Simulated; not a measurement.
# Meshes and cutoff for the phonons of YN (Fm-3m), part 4 of 4

Wanted: convergence of the phonons of YN (Fm-3m) against cost.

DFT PBEsol, scalar-relativistic, plane waves, PAW.

So far, highest frequency on the path or at a solved wavevector (cm⁻¹): step 3 (the dispersion) 564; step 4 (q mesh 2×2×2) 557; step 11 (q mesh 2×2×2) 557; step 12 (k-mesh 18×18×18, q mesh 2×2×2) 557. The relaxed cell has a = 4.856 Å (conventional setting).

**16. Another cutoff, cutoff 290 eV, q mesh 2×2×2**

The cutoff is set to 290 eV on a small fixed q mesh.

The input, input.yaml:

```yaml
crystal:
  lattice:
    - [0.0, 2.4281564098, 2.4281564098]
    - [2.4281564098, 0.0, 2.4281564098]
    - [2.4281564098, 2.4281564098, 0.0]
  atoms:
    - { symbol: "Y", position: [0.0, 0.0, 0.0] }
    - { symbol: "N", position: [0.5, 0.5, 0.5] }
kpoints:
  mp_grid: { grid: [12, 12, 12] }
hamiltonian:
  xc: pbesol
scf:
  occupations: { method: gaussian, width: 0.01 }
output:
  eigenvalues: true
phonons:
  method: dfpt
  qmesh: [2, 2, 2]
  temperatures: { t_max: 1000, t_step: 50 }
  qpath:
    path:
      - [[0.0, 0.0, 0.0], [0.5, 0.0, 0.5], [0.625, 0.25, 0.625]]
      - [[0.375, 0.375, 0.75], [0.0, 0.0, 0.0], [0.5, 0.5, 0.5], [0.5, 0.25, 0.75], [0.5, 0.0, 0.5]]
    npoints: 10
basis:
  ecutwfc: 290
```

The run is started by

```sh
dft run input.yaml --threads 4 --pin off --max-ram 7168MiB --backend cpu --events-out ev --progress --plain --runs-dir out
```

Numbers of over 12 decimals in the logs are rounded to 6 here.

Output:

```text
[...]
Crystal: 2 atoms, lattice volume = 28.633 Å³
Basis set: ecut = 290 eV, 331 PW (Γ), exchange–correlation on 40×40×40 points (8 copies of the dense FFT grid, shifted against one another)
Bands: 12, of which v1, the nominal top of the filled ones, is band 8 counted from 1 (7 counted from 0)
Symmetry: 48 space group operations
k-points: 72 of 1728
[...]
SCF iter   1: F=—  HF=-4176.920280 eV  |F-HF|=—  |Δ(HF+E_count)|=         —  Δρ=2.34e-2  dr2=1.46e-1  ethr=1.77e-3  ⟨swp⟩=6.1  Hψ=4601  notcnv=0
[...]
SCF iter   7: F=-4176.890735 eV  HF=-4176.890735 eV  |F-HF|=9.09e-13  |Δ(HF+E_count)|=  4.46e-11  Δρ=8.24e-8  dr2=1.36e-12  ethr=1.00e-12  ⟨swp⟩=5.1  Hψ=3171  notcnv=0
SCF 1 converged in 7 iterations: F = -4176.890735 eV  dr2 = 1.36e-12
[...]
SCF iter   8: F=-4176.890735 eV  HF=-4176.890735 eV  |F-HF|=9.09e-13  |Δ(HF+E_count)|=    0.00e0  Δρ=2.33e-9  dr2=1.67e-15  ethr=1.00e-12  ⟨swp⟩=1.0  Hψ=2016  notcnv=0
SCF 2 converged in 8 iterations: F = -4176.890735 eV  dr2 = 1.67e-15
k-points: 163 of 1728 (irreducible under 8 space group operations, time reversal used)
[...]
SCF iter   3: F=-4176.890735 eV  HF=-4176.890735 eV  |F-HF|=9.09e-13  |Δ(HF+E_count)|=  4.55e-12  Δρ=1.47e-7  dr2=3.13e-12  ethr=1.00e-12  ⟨swp⟩=1.0  Hψ=4564  notcnv=0
SCF 3 converged in 3 iterations: F = -4176.890735 eV  dr2 = 3.13e-12
[...]
Bands: 9, of which v1, the nominal top of the filled ones, is band 8 counted from 1 (7 counted from 0)
k-points: 280
[...]
Eigensolver: Dense (280 Hₖ)
SCF iter   1: F=—  HF=-4177.175622 eV  |F-HF|=—  |Δ(HF+E_count)|=         —  Δρ=9.40e-3  dr2=1.17e-2  ethr=1.00e-1
[...]
SCF iter   6: F=-4177.174320 eV  HF=-4177.174320 eV  |F-HF|=5.28e-11  |Δ(HF+E_count)|=   1.10e-7  Δρ=1.41e-6  dr2=2.34e-10  ethr=9.24e-10
SCF 1 converged in 6 iterations: F = -4177.174320 eV  dr2 = 2.34e-10
[...]
SCF converged after 7 iterations
Free energy (F): -4176.890735 eV
[...]
Internal energy: -4176.890735 eV  (E = F + TS)
E sigma→0 (E₀):  -4176.890735 eV
Fermi energy:    12.135163 eV
[...]
--- Band table (eV; the first three rows and the last of 72) ---
  k-point 0: bands = [... 4 lower, -0.8540, 12.0870, 12.0870, 12.0870, 15.2358, 15.2358, 15.2358, 16.3354]
  k-point 1: bands = [... 4 lower, -0.7225, 11.6346, 11.8356, 11.8356, 15.2937, 15.4147, 15.4147, 16.7563]
  k-point 2: bands = [... 4 lower, -0.3727, 10.6633, 11.2800, 11.2800, 15.4395, 15.9006, 15.9006, 17.7310]
  k-point 71: bands = [... 4 lower, 0.0927, 9.8955, 10.5561, 10.5561, 16.1273, 16.1273, 19.6040, 20.2475]
[...]
ASR residual: 8.744e-5 → 0.000e0 eV/Å²; symmetrization residual: 2.119e-8 eV/Å²
  ASR residual per site (eV/Å²): 3.50e-5 8.74e-5
  Γ frequencies (cm⁻¹): 0.00 0.00 0.00 183.23 183.23 183.23
[...]
ε∞ (high-frequency dielectric tensor):
       15.081392     0.000000     0.000000
        0.000000    15.081392    -0.000000
        0.000000    -0.000000    15.081392
[...]
Born effective charges Z* (e; rows j = field, columns β = displacement):
    site 0:
         4.74952   -0.00000    0.00000
         0.00000    4.74952   -0.00000
         0.00000    0.00000    4.74952
    site 1:
        -4.74952    0.00000   -0.00000
        -0.00000   -4.74952    0.00000
        -0.00000   -0.00000   -4.74952
  Z* charge neutrality: 2.257e-3 e pre-enforcement
[...]
optical modes at Γ without the LO–TO term, one row a degenerate level:
      ω (cm⁻¹)  modes    IR ((D/Å)²/amu)
        183.23      3           129.0259
  optical modes at Γ + LO–TO along q̂ = [1.0000, 0.0000, 0.0000]:
      ω (cm⁻¹)  modes    IR ((D/Å)²/amu)
        183.23      2            86.0173
        495.99      1            43.0086
  optical modes at Γ + LO–TO along q̂ = [0.0000, 1.0000, 0.0000]:
      ω (cm⁻¹)  modes    IR ((D/Å)²/amu)
        183.23      2            86.0173
        495.99      1            43.0086
  optical modes at Γ + LO–TO along q̂ = [0.0000, 0.0000, 1.0000]:
      ω (cm⁻¹)  modes    IR ((D/Å)²/amu)
        183.23      2            86.0173
        495.99      1            43.0086
--- Phonons (arbitrary-q DFPT): 3 irreducible q on the 2×2×2 mesh ---
[...]
interpolated dispersion: 63 rows × 6 modes
[...]
```

It took 30 s on 4 threads of Arm Neoverse V1, shared host; peak memory 0.86 GiB; 1.8 min of CPU time.

The run finished; it serves as a test, and its numbers are not taken as the result.

**17. Another cutoff, cutoff 360 eV, q mesh 2×2×2**

The cutoff is set to 360 eV on a small fixed q mesh.

Edit input.yaml of step 16 so:

```diff
@@ -26,2 +26,2 @@
 basis:
-  ecutwfc: 290
+  ecutwfc: 360
```

Output:

```text
[...]
Crystal: 2 atoms, lattice volume = 28.633 Å³
Basis set: ecut = 360 eV, 459 PW (Γ), exchange–correlation on 48×48×48 points (8 copies of the dense FFT grid, shifted against one another)
Bands: 12, of which v1, the nominal top of the filled ones, is band 8 counted from 1 (7 counted from 0)
Symmetry: 48 space group operations
k-points: 72 of 1728
[...]
optical modes at Γ + LO–TO along q̂ = [0.0000, 1.0000, 0.0000]:
      ω (cm⁻¹)  modes    IR ((D/Å)²/amu)
        169.24      2            86.3938
        491.77      1            43.1969
  optical modes at Γ + LO–TO along q̂ = [0.0000, 0.0000, 1.0000]:
      ω (cm⁻¹)  modes    IR ((D/Å)²/amu)
        169.24      2            86.3938
        491.77      1            43.1969
--- Phonons (arbitrary-q DFPT): 3 irreducible q on the 2×2×2 mesh ---
[...]
interpolated dispersion: 63 rows × 6 modes
[...]
[key lines of the parts left out:]
SCF converged after 7 iterations
Free energy (F): -4177.202577 eV
Fermi energy:    12.139540 eV
```

Run time: 27 s. Hardware: 4 threads; peak memory 0.77 GiB.

The highest optical mode at the zone centre (no LO-TO term) is 169.2 cm⁻¹, +1.1 cm⁻¹ against the base run.

**18. Another cutoff, cutoff 550 eV, q mesh 2×2×2**

The cutoff is set to 550 eV on a small fixed q mesh.

Edit input.yaml of step 17 so:

```diff
@@ -26,2 +26,2 @@
 basis:
-  ecutwfc: 360
+  ecutwfc: 550
```

Output:

```text
[...]
Crystal: 2 atoms, lattice volume = 28.633 Å³
Basis set: ecut = 550 eV, 869 PW (Γ), exchange–correlation on 54×54×54 points (8 copies of the dense FFT grid, shifted against one another)
Bands: 12, of which v1, the nominal top of the filled ones, is band 8 counted from 1 (7 counted from 0)
Symmetry: 48 space group operations
k-points: 72 of 1728
[...]
optical modes at Γ + LO–TO along q̂ = [0.0000, 1.0000, 0.0000]:
      ω (cm⁻¹)  modes    IR ((D/Å)²/amu)
        167.70      2            86.3821
        491.16      1            43.1910
  optical modes at Γ + LO–TO along q̂ = [0.0000, 0.0000, 1.0000]:
      ω (cm⁻¹)  modes    IR ((D/Å)²/amu)
        167.70      2            86.3821
        491.16      1            43.1910
--- Phonons (arbitrary-q DFPT): 3 irreducible q on the 2×2×2 mesh ---
[...]
interpolated dispersion: 63 rows × 6 modes
[...]
[key lines of the parts left out:]
SCF converged after 7 iterations
Free energy (F): -4177.246267 eV
Fermi energy:    12.139279 eV
```

Run time: 43 s. Hardware: 4 threads; peak memory 0.95 GiB.

Frequencies (cm⁻¹) solved at each irreducible wavevector; negative means imaginary. Frequencies by wavevector, by row:

| q in reciprocal lattice units | star | mode 1 | mode 2 | mode 3 | mode 4 | mode 5 | mode 6 |
| --- | --- | --- | --- | --- | --- | --- | --- |
| 0 0 0 | 1 | 0 | 0 | 0 | 167.7 | 167.7 | 167.7 |
| 0 0 -0.5 | 4 | 141.2 | 141.2 | 307.2 | 381.1 | 381.1 | 556.9 |
| 0 -0.5 -0.5 | 3 | 148.7 | 148.7 | 233.5 | 253.7 | 253.7 | 441.9 |

The highest optical mode at the zone centre (no LO-TO term) is 167.7 cm⁻¹, -0.5 cm⁻¹ against the base run.

**19. Summary of results**

```yaml
mean_frequency_q_mesh_2x2x2: 281 cm⁻¹
mean_frequency_q_mesh_3x3x3: 291 cm⁻¹
mean_frequency_q_mesh_6x6x6: 293 cm⁻¹
highest_optical_mode_at_the_zone_centre_no_lo_to_term_k_mesh_4x4x4: -375 cm⁻¹
highest_optical_mode_at_the_zone_centre_no_lo_to_term_k_mesh_6x6x6: -140 cm⁻¹
highest_optical_mode_at_the_zone_centre_no_lo_to_term_k_mesh_8x8x8: 115 cm⁻¹
highest_optical_mode_at_the_zone_centre_no_lo_to_term_k_mesh_12x12x12: 168 cm⁻¹
highest_optical_mode_at_the_zone_centre_no_lo_to_term_k_mesh_18x18x18: 178 cm⁻¹
highest_optical_mode_at_the_zone_centre_no_lo_to_term_cutoff_170_ev: 242 cm⁻¹
highest_optical_mode_at_the_zone_centre_no_lo_to_term_cutoff_230_ev: -15.0 cm⁻¹
highest_optical_mode_at_the_zone_centre_no_lo_to_term_cutoff_290_ev: 183 cm⁻¹
highest_optical_mode_at_the_zone_centre_no_lo_to_term_cutoff_360_ev: 169 cm⁻¹
highest_optical_mode_at_the_zone_centre_no_lo_to_term_cutoff_550_ev: 168 cm⁻¹
```

Over the whole q mesh series, coarse runs included, the mean frequency runs from 281.2 to 293.2 cm⁻¹; from 3×3×3 on it stays within 2.3 cm⁻¹ of the finest run (6×6×6), against a tolerance of 2.9. Over the whole k mesh series, coarse runs included, the lowest mode on the q mesh (acoustic modes at Γ apart) runs from -1373.3 to 141.4 cm⁻¹; the two finest runs still differ by up to 21.8 cm⁻¹ in a solved mode, so convergence is not shown. Over the whole cutoff series, coarse runs included, the lowest mode on the q mesh (acoustic modes at Γ apart) runs from -15.0 to 160.0 cm⁻¹; from 360 eV on all solved modes stay within 1.5 cm⁻¹ of the finest run (550 eV), against a tolerance of 5.6. All runs share the cell relaxed at the base settings, which is not exactly at rest under another k mesh or cutoff. These are harmonic frequencies at zero temperature: anharmonic shifts, linewidths and thermal expansion are left out.

[Logs are printed without paths, hosts, clocks, repeated set-up lines and the standing remarks that a program may print on its own settings, such as how far it seeks lower states.]

[Hosts, paths, dates, database ids (printed as entryN), source tags and the programs' standing remarks are cut or masked in the printed files.]
